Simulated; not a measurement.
# Cost against accuracy in the optics of SrHF (model structure), part 2 of 2

How far do the settings move the optical read-outs of SrHF (model structure)? The cell was made here by substitution or stacking, whether or not such a phase is known. It was built so: All Ca replaced by Sr and Cl replaced by F in the P4/nmm structure of CaHCl.

DFT, PBE, plane-wave PAW, default files, scalar-relativistic, independent-particle optical response without local fields.

So far, electronic dielectric constant ε∞, mean over x, y and z (by symmetry where fewer were run): step 3 (spectrum) 3.18.

**7. Strain, x -1.0 %, y -1.0 %**

Deforming the cell changes overlaps and with them gaps and oscillator strengths.

This step: DFT, PBE, plane-wave PAW, default files, scalar-relativistic, independent-particle optical response without local fields.

input.yaml

```yaml
crystal:
  lattice:
    - [3.6874024154, 0.0, 0.0]
    - [0.0, 3.6874024154, 0.0]
    - [0.0, 0.0, 6.3659313743]
  atoms:
    - { symbol: Sr, position: [0.5, 0.0, 0.7613378125] }
    - { symbol: Sr, position: [0.0, 0.5, 0.2386621875] }
    - { symbol: F, position: [0.5, 0.0, 0.3662222913] }
    - { symbol: F, position: [0.0, 0.5, 0.6337777087] }
    - { symbol: H, position: [0.5, 0.5, 0.0] }
    - { symbol: H, position: [0.0, 0.0, 0.0] }
kpoints:
  mp_grid: { grid: [6, 6, 4] }
scf:
  occupations: { method: fixed }
hamiltonian:
  xc: pbe
  pseudopotentials: { kind: paw }
output:
  optics:
    e_range: [0, 25]
    de: 0.05
    sigma: 0.2
    nscf_kmesh: { grid: [8, 8, 4] }
    bands: auto
```

The run is started by

```bash
$ dft run input.yaml --threads 2 --pin off --max-ram 5120MiB --backend cpu --events-out ev --progress --plain --runs-dir out
```

Numbers of over 12 decimals in the logs are rounded to 6 here.

What it wrote:

```text
[...]
Crystal: 6 atoms, lattice volume = 86.557 Å³
Basis set: ecut = 420 eV, 1701 PW (Γ)
Bands: 24, of which v1, the nominal top of the filled ones, is band 18 counted from 1 (17 counted from 0)
[...]
k-points: 30 of 144
[...]
SCF 1 converged in 9 iterations: F = -8744.355488 eV  dr2 = 1.11e-12
[...]
SCF converged after 9 iterations
Free energy (F): -8744.355488 eV
[...]
Fermi energy:    6.285567 eV
[...]
(head of the table of spectra)
# eps_inf(xx yy zz) = 3.160445 3.160445 3.297399
# eps_inf_bands = all
# eps_inf_summed_bands(xx yy zz) = 3.141825 3.141825 3.278436
# eps_inf_completed(xx yy zz) = 3.160445 3.160445 3.297399
# k_sum = mesh_cells
# eps2_relative_error = 0.0009
# eps_inf_relative_error = 0.0038
# f_sum_n_eff(xx yy zz) = 27.806350 27.806350 27.718533 of n_electrons = 36.000000
# f_sum_n_eff_momentum_only(xx yy zz) = 27.711492 27.711492 27.632616
# n_bands = 89
# n_bands_set_by = photon_energy
# valid_up_to_ev = 43.317469
# evaluated_top_ev = 80.150000
# all_electron_strengths = true
# band_completion = completed
# lanczos_steps = 6
# wanted_up_to_ev = 31.131525
# change_inside_cells = 0.0002 (estimated)
```

Elapsed: 40 s, on 2 threads of Arm Neoverse V1, shared host; peak memory 0.99 GiB; 78 s of CPU time.

This step gave:

| Quantity | Value |
| --- | --- |
| electronic dielectric constant ε∞, mean over x, y and z (by symmetry where fewer were run) | 3.206 |
| absorption onset, first axis (α over 10⁴ cm⁻¹, or the direct gap if that lies higher) | 4.546 eV |
| main peak of Im epsilon, first axis | 5.586 eV |
| least direct gap on the mesh | 3.213 eV |
| spectra valid up to | 43.32 eV |
| electrons in the f-sum | 27.81 |

The atoms keep their fractional positions in the strained cell; they aren't relaxed.

The Im ε, E ∥ x or y has structure finer than the step of the table below, so its rows give means over 0.5 eV, whole bins alone (the curve runs from 0 to 25 eV). Peaks (eV: height): base run 5.60: 4.85, 10.00: 3.58, 12.10: 2.26, 20.50: 3.24, 23.80: 3.54; strain, x -1.0 %, y -1.0 % 5.60: 4.89, 10.10: 3.64, 12.30: 2.34, 20.45: 3.31, 23.85: 3.54.

The runs together, line E ∥ x or y. The Im ε, E ∥ x or y by photon energy; means over each step:

```tsv
photon energy (eV)	base run	strain, x -1.0 %, y -1.0 %
2.5	0	0
3.0	8.4e-4	4.8e-4
3.5	0.0130	0.0110
4.0	0.0281	0.0276
4.5	0.0874	0.0917
5.0	0.813	0.776
5.5	4.10	4.09
6.0	3.85	3.73
6.5	2.98	3.02
7.0	2.25	2.23
7.5	1.69	1.80
8.0	1.62	1.61
8.5	1.90	1.75
9.0	2.46	2.49
9.5	2.63	2.62
10.0	3.32	3.32
10.5	2.07	2.47
11.0	1.50	1.57
11.5	1.56	1.41
12.0	2.17	2.11
12.5	1.75	2.05
13.0	0.985	1.27
13.5	0.762	0.775
14.0	0.731	0.751
14.5	0.628	0.614
15.0	0.584	0.617
15.5	0.563	0.574
16.0	0.446	0.519
16.5	0.395	0.414
17.0	0.473	0.452
17.5	0.468	0.486
18.0	0.425	0.443
18.5	0.571	0.510
19.0	0.690	0.790
19.5	1.06	1.14
20.0	2.00	2.08
20.5	2.99	3.03
21.0	2.22	2.21
21.5	2.37	2.41
22.0	1.75	1.78
22.5	1.77	1.74
23.0	2.17	2.10
23.5	3.10	3.04
24.0	2.86	3.08
24.5	1.13	1.26
```

ε∞ goes from 3.18 to 3.21, the least direct gap goes from 3.16 to 3.21 eV, the onset goes from 4.56 to 4.55 eV and the main peak hardly moves (5.583 to 5.586 eV), at about the same cost.

**8. Runs side by side**

Times are for 2 threads of Arm Neoverse V1, shared host. The series side by side:

```tsv
no.	run	electronic dielectric constant ε∞, mean over x, y and z (by symmetry where fewer were run)	least direct gap on the mesh (eV)	absorption onset, first axis (α over 10⁴ cm⁻¹, or the direct gap if that lies higher) (eV)	main peak of Im epsilon, first axis (eV)	time	memory (GiB)
1	spectrum	3.178	3.159	4.560	5.583	40 s	1.0
2	denser mesh, 10×10×6	3.178	3.159	4.562	5.583	63 s	1.4
3	line shape, Methfessel-Paxton	3.177	3.159	4.602	5.554	75 s	1.1
4	functional PBEsol	3.282	2.926	4.377	5.413	40 s	1.0
5	strain, x -1.0 %, y -1.0 %	3.206	3.213	4.546	5.586	40 s	0.99
```

**9. Summary of results**

```
electronic dielectric constant ε∞, mean over x, y and z (by symmetry where fewer were run) (independent particles)                                  : 3.18
absorption onset, first axis (α over 10⁴ cm⁻¹, or the direct gap if that lies higher)                                                               : 4.56 eV
main peak of Im epsilon, first axis                                                                                                                 : 5.58 eV
photocurrent from vertical transitions in a film 500 nm thick on a perfect mirror (two passes), AM1.5G, no front reflection, all carriers collected : 0.113 mA/cm²
```

**Reading.** ε∞ moves most in “functional PBEsol” (+3 %). It changes by under 1 % in “strain, x -1.0 %, y -1.0 %”, “line shape, Methfessel-Paxton” and “denser mesh, 10×10×6”. The absorption coefficient passes 10⁴ cm⁻¹ only at 4.56 eV, 1.40 eV above the least direct gap: the lowest transitions are weak or forbidden for this polarisation, or few states take part. Across the runs of step 8 the electronic dielectric constant ε∞, mean over x, y and z (by symmetry where fewer were run) runs from 3.18 (line shape, Methfessel-Paxton) to 3.28 (functional PBEsol), while the wall time spans a factor of 1.9. Excitons and phonon-assisted transitions are missing, and so are local fields; PBE gaps are as a rule too small, which pulls the onset down and ε∞ up. In the base run ε includes the program's bounded estimate of what the bands above those summed add.

[Logs are printed without paths, hosts, clocks, repeated set-up lines and the standing remarks that a program may print on its own settings, such as how far it seeks lower states.]

[Hosts, paths, dates, database ids (printed as entryN), source tags and the programs' standing remarks are cut or masked in the printed files.]
